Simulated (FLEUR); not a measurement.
**CrTe2: parallel and opposed starts**

A self-consistent run ends on one state, which hangs on the start. Several orders of CrTe2 are started in FLEUR and their energies compared.

Calculated with FLEUR MaX-R8.1; PBE with U = 3.5 eV on Cr d; all-electron FLAPW, Dirac cores, scalar-relativistic bands.

Report form: the programs' logs are mostly left out.

## 1. Starting point

Symmetry: P-3m1, No. 164, trigonal system. The conventional cell has a = 3.863 Å, b = 3.863 Å, c = 6.200 Å, α = 90.00°, β = 90.00°, γ = 120.00°. Cr has 6 Te at 2.71 Å nearest. Nearest to Te lie 3 Cr at 2.71 Å. Farther neighbours and most contacts between anions are not listed.

Structure file:

```xyz
3
Lattice="3.8633 0.0000 0.0000 -1.9316 3.3457 0.0000 0.0000 0.0000 6.1996" Properties=species:S:1:pos:R:3 pbc="T T T"
Cr    0.0000    0.0000    3.0998
Te    0.0000    2.2305    1.5631
Te    1.9316    1.1152    4.6365
```

The cell comes from a database of computed structures and need not be the stable phase.

## 2. Order 1, typed as ferro +

The parallel start is the test of whether parallel moments hold. The U counters the self-interaction that shrinks the moments of a localised shell.

inpgen writes inp.xml from crystal.txt; cutoffs, mixing, functional, smearing and local orbitals are then set in the file. The k list default-1 (kpts.xml, not shown) is a Γ-centred 8×8×4 mesh; where the ranks do not divide the number of points, some are split in two of half the weight.

The input, inp.xml:

```
<?xml version="1.0" encoding="UTF-8" standalone="no"?>
<fleurInput fleurInputVersion="0.39">
   <comment>
      CrTe2
   </comment>
   <calculationSetup>
      <cutoffs Kmax="3.6" Gmax="10.8" GmaxXC="10.8" numbands="0"/>
      <scfLoop itmax="120" minDistance="0.0001" maxIterBroyd="15" imix="Anderson" alpha="0.05" precondParam="0.0" spinf="2.0" sdNocoIR="T"/>
      <coreElectrons ctail="T" frcor="F" kcrel="0" coretail_lmax="0"/>
      <xcFunctional name="pbe" relativisticCorrections="F"/>
      <magnetism jspins="2"/>
      <soc l_soc="F" theta="0.0" phi="0.0" spav="F"/>
      <expertModes spex="0" secvar="F"/>
      <geometryOptimization l_f="F" forcealpha="1.0" forcemix="BFGS" epsdisp="0.00001" epsforce="0.00001"/>
      <ldaU l_linMix="F" mixParam="0.05" spinf="1.0"/>
   </calculationSetup>
   <cell>
      <bzIntegration valenceElectrons="46.0" mode="hist" fermiSmearingEnergy="0.00183747">
         <kPointListSelection listName="default-1"/>
         <xi:include xmlns:xi="http://www.w3.org/2001/XInclude" href="kpts.xml"> </xi:include>
      </bzIntegration>
      <xi:include xmlns:xi="http://www.w3.org/2001/XInclude" href="sym.xml"> </xi:include>
      <bulkLattice scale="1.0">
         <bravaisMatrix>
            <row-1>    7.3005025735801494     0.0000000000377945     0.0000000000000000</row-1>
            <row-2>   -3.6502512868184205     6.3224206891019152     0.0000000000000000</row-2>
            <row-3>    0.0000000000000000     0.0000000000000000    11.7154576659421856</row-3>
         </bravaisMatrix>
      </bulkLattice>
   </cell>
   <atomSpecies>
      <species name="Chromium (3.000" element="Cr" atomicNumber="24">
         <mtSphere radius="2.5" gridPoints="827" logIncrement="0.015"/>
         <atomicCutoffs lmax="10" lnonsphr="8"/>
         <electronConfig flipSpins="F">
            <coreConfig>(1s1/2) (2s1/2) (2p1/2) (2p3/2)</coreConfig>
            <valenceConfig>(3s1/2) (3p1/2) (3p3/2) (4s1/2) (3d3/2) (3d5/2)</valenceConfig>
            <stateOccupation state="(4s1/2)" spinUp="0.5" spinDown="0.5"/>
            <stateOccupation state="(3d3/2)" spinUp="1.0" spinDown="1.0"/>
            <stateOccupation state="(3d5/2)" spinUp="3.0" spinDown="0.0"/>
         </electronConfig>
         <energyParameters s="4" p="4" d="3" f="4"/>
         <ldaU l="2" U="3.5" J="0.0" l_amf="F"/>
         <lo type="SCLO" l="0" n="3" eDeriv="0"/>
         <lo type="SCLO" l="1" n="3" eDeriv="0"/>
      </species>
      <species name="Tellurium (Te)" element="Te" atomicNumber="52">
         <mtSphere radius="2.5" gridPoints="827" logIncrement="0.016"/>
         <atomicCutoffs lmax="10" lnonsphr="8"/>
         <electronConfig flipSpins="F">
            <coreConfig>(1s1/2) (2s1/2) (2p1/2) (2p3/2) (3s1/2) (3p1/2) (3p3/2) (4s1/2) (3d3/2) (3d5/2) (4p1/2) (4p3/2)</coreConfig>
            <valenceConfig>(5s1/2) (4d3/2) (4d5/2) (5p1/2) (5p3/2)</valenceConfig>
            <stateOccupation state="(5p1/2)" spinUp="0.666667" spinDown="0.666667"/>
            <stateOccupation state="(5p3/2)" spinUp="1.333333" spinDown="1.333333"/>
         </electronConfig>
         <energyParameters s="5" p="5" d="5" f="4"/>
         <lo type="SCLO" l="2" n="4" eDeriv="0"/>
      </species>
   </atomSpecies>
   <atomGroups>
      <atomGroup species="Chromium (3.000">
         <relPos label="                   1">.0000000000 .0000000000 1.000/2.000</relPos>
         <force calculate="T" relaxXYZ="TTT"/>
      </atomGroup>
      <atomGroup species="Tellurium (Te)">
         <relPos label="                   2">1.000/3.000 -1.000/3.000 .2521245300</relPos>
         <relPos label="                   3">-1.000/3.000 1.000/3.000 -.2521245300</relPos>
         <force calculate="T" relaxXYZ="TTT"/>
      </atomGroup>
   </atomGroups>
   <output dos="F" band="F" slice="F">
      <bandDOS minEnergy="-.5*Htr" maxEnergy="0.5*Htr" sigma="0.015" storeEVData="T"/>
      <plotting iplot="0" polar="F">
         <plot TwoD="T" vec1="  1.0  0.0  0.0" vec2="  0.0  1.0  0.0" vec3="  0.0  0.0  1.0" zero="  0.0  0.0  0.0" file="plot"/>
      </plotting>
      <moessbauerParams electricFieldGradient="F" isomerShift="F" coreHyperfine="F" valenceHyperfine="F"/>
   </output>
</fleurInput>
```

The input, crystal.txt:

```
CrTe2
&input film=F cartesian=F /
3.86325959013  0.00000000002  0.00000000000
-1.93162979508  3.34568094646  0.00000000000
0.00000000000  0.00000000000  6.19955321220
1.8897261246
1.0 1.0 1.0

3
24 0.00000000000  0.00000000000  0.50000000000 : 3.000
52 0.33333333333  0.66666666667  0.25212453000
52 0.66666666667  0.33333333333  0.74787547000

&kpt div1=8 div2=8 div3=4 gamma=T /
```

Command:

```
$ OMP_NUM_THREADS=1 inpgen -f crystal.txt > inpgen.log  # inp.xml is then edited as shown
$ OMP_NUM_THREADS=1 mpirun -n 8 fleur_MPI > fleur.log
```

Elapsed: 24 s, on 8 MPI ranks of Intel Xeon 6975P-C (Granite Rapids), shared host; peak memory 0.59 GiB; 3.2 min of CPU time.

Spin moment in the muffin-tin sphere by atom:

```
atom  spin moment in the muffin-tin sphere (μB)
 Cr1                                       3.35
 Te2                                      -0.25
 Te3                                      -0.25
```

Numbers from this step:

* free energy: -398501.0267 eV
* program's band gap on this mesh (in a metal only a level spacing): 0.01420 eV
* magnetization: 2.748 μB
* final state: ferromagnetic, with opposed induced moments

After 26 cycles the largest moment stands at 3.35 μB.

## 3. Start 2: antiferro q=(0,1/2,0) +-

Reversing part of the moments tests the sign of the couplings between them.

This order needs a doubled cell of 6 atoms. The mesh is halved along the doubled vector, so that both cells sample the same points. The k list default-1 (kpts.xml, not shown) is a Γ-centred 8×4×4 mesh.

Edit inp.xml of step 2 so:

```diff
@@ -17,3 +17,3 @@
    <cell>
-      <bzIntegration valenceElectrons="46.0" mode="hist" fermiSmearingEnergy="0.00183747">
+      <bzIntegration valenceElectrons="92.0" mode="hist" fermiSmearingEnergy="0.00183747">
          <kPointListSelection listName="default-1"/>
@@ -24,4 +24,4 @@
          <bravaisMatrix>
-            <row-1>    7.3005025735801494     0.0000000000377945     0.0000000000000000</row-1>
-            <row-2>   -3.6502512868184205     6.3224206891019152     0.0000000000000000</row-2>
+            <row-1>    7.3005025735234579     0.0000000000566918     0.0000000000000000</row-1>
+            <row-2>   -7.3005025736368410    12.6448413782983167     0.0000000000000000</row-2>
             <row-3>    0.0000000000000000     0.0000000000000000    11.7154576659421856</row-3>
@@ -40,2 +40,17 @@
             <stateOccupation state="(3d5/2)" spinUp="3.0" spinDown="0.0"/>
+         </electronConfig>
+         <energyParameters s="4" p="4" d="3" f="4"/>
+         <ldaU l="2" U="3.5" J="0.0" l_amf="F"/>
+         <lo type="SCLO" l="0" n="3" eDeriv="0"/>
+         <lo type="SCLO" l="1" n="3" eDeriv="0"/>
+      </species>
+      <species name="Chromium (-3.000" element="Cr" atomicNumber="24">
+         <mtSphere radius="2.5" gridPoints="827" logIncrement="0.015"/>
+         <atomicCutoffs lmax="10" lnonsphr="8"/>
+         <electronConfig flipSpins="F">
+            <coreConfig>(1s1/2) (2s1/2) (2p1/2) (2p3/2)</coreConfig>
+            <valenceConfig>(3s1/2) (3p1/2) (3p3/2) (4s1/2) (3d3/2) (3d5/2)</valenceConfig>
+            <stateOccupation state="(4s1/2)" spinUp="0.5" spinDown="0.5"/>
+            <stateOccupation state="(3d3/2)" spinUp="1.0" spinDown="1.0"/>
+            <stateOccupation state="(3d5/2)" spinUp="0.0" spinDown="3.0"/>
          </electronConfig>
@@ -64,5 +79,14 @@
       </atomGroup>
+      <atomGroup species="Chromium (-3.000">
+         <relPos label="                   2">.0000000000 1.000/2.000 1.000/2.000</relPos>
+         <force calculate="T" relaxXYZ="TTT"/>
+      </atomGroup>
       <atomGroup species="Tellurium (Te)">
-         <relPos label="                   2">1.000/3.000 -1.000/3.000 .2521245300</relPos>
-         <relPos label="                   3">-1.000/3.000 1.000/3.000 -.2521245300</relPos>
+         <relPos label="                   3">1.000/3.000 1.000/3.000 .2521245300</relPos>
+         <relPos label="                   6">-1.000/3.000 -1.000/3.000 -.2521245300</relPos>
+         <force calculate="T" relaxXYZ="TTT"/>
+      </atomGroup>
+      <atomGroup species="Tellurium (Te)">
+         <relPos label="                   4">1.000/3.000 -1.000/6.000 .2521245300</relPos>
+         <relPos label="                   5">-1.000/3.000 1.000/6.000 -.2521245300</relPos>
          <force calculate="T" relaxXYZ="TTT"/>
```

The input, crystal.txt:

```
CrTe2
&input film=F cartesian=F /
3.86325959010  0.00000000003  0.00000000000
-3.86325959016  6.69136189297  0.00000000000
0.00000000000  0.00000000000  6.19955321220
1.8897261246
1.0 1.0 1.0

6
24 0.00000000000  0.00000000000  0.50000000000 : 3.000
24 0.00000000000  0.50000000000  0.50000000000 : -3.000
52 0.33333333500  0.33333333500  0.25212453000
52 0.33333333500  0.83333333500  0.25212453000
52 0.66666666500  0.16666666500  0.74787547000
52 0.66666666500  0.66666666500  0.74787547000

&kpt div1=8 div2=4 div3=4 gamma=T /
```

Run time: 3.2 min. Hardware: 8 MPI ranks; peak memory 1.6 GiB.

Spin moment in the muffin-tin sphere by atom:

```
atom  spin moment in the muffin-tin sphere (μB)
 Cr1                                       3.32
 Cr2                                      -3.32
 Te3                                       0.06
 Te4                                      -0.06
 Te5                                      -0.06
 Te6                                       0.06
```

This step gave:

* free energy: -797001.8888 eV
* program's band gap on this mesh (in a metal only a level spacing): 5.41e-8 eV
* magnetization: 0 μB
* final state: antiferromagnetic

It lies 82.3 meV a seeded atom over the first start, and its largest moment is 3.32 μB against 3.35 μB.

## 4. Run 3 (antiferro q=(0,0,1/2) +-)

This order needs a doubled cell of 6 atoms. The mesh is halved along the doubled vector, so that both cells sample the same points. The k list default-1 (kpts.xml, not shown) is a Γ-centred 8×8×2 mesh.

Edit inp.xml of step 3 so:

```diff
@@ -24,5 +24,5 @@
          <bravaisMatrix>
-            <row-1>    7.3005025735234579     0.0000000000566918     0.0000000000000000</row-1>
-            <row-2>   -7.3005025736368410    12.6448413782983167     0.0000000000000000</row-2>
-            <row-3>    0.0000000000000000     0.0000000000000000    11.7154576659421856</row-3>
+            <row-1>    7.3005025735801494     0.0000000000377945     0.0000000000000000</row-1>
+            <row-2>   -3.6502512868184205     6.3224206891019152     0.0000000000000000</row-2>
+            <row-3>    0.0000000000000000     0.0000000000000000    23.4309153318843713</row-3>
          </bravaisMatrix>
@@ -76,3 +76,3 @@
       <atomGroup species="Chromium (3.000">
-         <relPos label="                   1">.0000000000 .0000000000 1.000/2.000</relPos>
+         <relPos label="                   1">.0000000000 .0000000000 .0000000000</relPos>
          <force calculate="T" relaxXYZ="TTT"/>
@@ -80,3 +80,3 @@
       <atomGroup species="Chromium (-3.000">
-         <relPos label="                   2">.0000000000 1.000/2.000 1.000/2.000</relPos>
+         <relPos label="                   2">.0000000000 .0000000000 1.000/2.000</relPos>
          <force calculate="T" relaxXYZ="TTT"/>
@@ -84,4 +84,4 @@
       <atomGroup species="Tellurium (Te)">
-         <relPos label="                   3">1.000/3.000 1.000/3.000 .2521245300</relPos>
-         <relPos label="                   6">-1.000/3.000 -1.000/3.000 -.2521245300</relPos>
+         <relPos label="                   3">1.000/3.000 -1.000/3.000 -.1239377350</relPos>
+         <relPos label="                   5">-1.000/3.000 1.000/3.000 .1239377350</relPos>
          <force calculate="T" relaxXYZ="TTT"/>
@@ -89,4 +89,4 @@
       <atomGroup species="Tellurium (Te)">
-         <relPos label="                   4">1.000/3.000 -1.000/6.000 .2521245300</relPos>
-         <relPos label="                   5">-1.000/3.000 1.000/6.000 -.2521245300</relPos>
+         <relPos label="                   4">1.000/3.000 -1.000/3.000 .3760622650</relPos>
+         <relPos label="                   6">-1.000/3.000 1.000/3.000 -.3760622650</relPos>
          <force calculate="T" relaxXYZ="TTT"/>
```

The input, crystal.txt:

```
CrTe2
&input film=F cartesian=F /
3.86325959013  0.00000000002  0.00000000000
-1.93162979508  3.34568094646  0.00000000000
0.00000000000  0.00000000000  12.39910642440
1.8897261246
1.0 1.0 1.0

6
24 0.00000000000  0.00000000000  0.25000000000 : 3.000
24 0.00000000000  0.00000000000  0.75000000000 : -3.000
52 0.33333333333  0.66666666667  0.12606226500
52 0.33333333333  0.66666666667  0.62606226500
52 0.66666666667  0.33333333333  0.37393773500
52 0.66666666667  0.33333333333  0.87393773500

&kpt div1=8 div2=8 div3=2 gamma=T /
```

Run time: 60 s. Hardware: 8 MPI ranks; peak memory 0.95 GiB; 8 min of CPU time.

Spin moment in the muffin-tin sphere by atom:

```
atom  spin moment in the muffin-tin sphere (μB)
 Cr1                                       3.41
 Cr2                                      -3.41
 Te3                                      -0.26
 Te4                                       0.26
 Te5                                      -0.26
 Te6                                       0.26
```

Numbers from this step:

- free energy: -797002.1009 eV
- program's band gap on this mesh (in a metal only a level spacing): 4.62e-7 eV
- magnetization: 0 μB
- final state: antiferromagnetic

It lies 23.8 meV a seeded atom under the first start, and its largest moment is 3.41 μB against 3.35 μB.

[end of part 1 of 2]

[Logs and program files are shortened in this print: banners, set-up blocks, solver, clock and traceback lines can be left out without a mark of their own.]

[Logs are printed without paths, hosts, clocks, repeated set-up lines and the standing remarks that a program may print on its own settings, such as how far it seeks lower states.]

[Hosts, paths, dates, database ids (printed as entryN), source tags and the programs' standing remarks are cut or masked in the printed files.]

[Where a cell is said to come from a database of computed structures, the database is the Materials Project.]
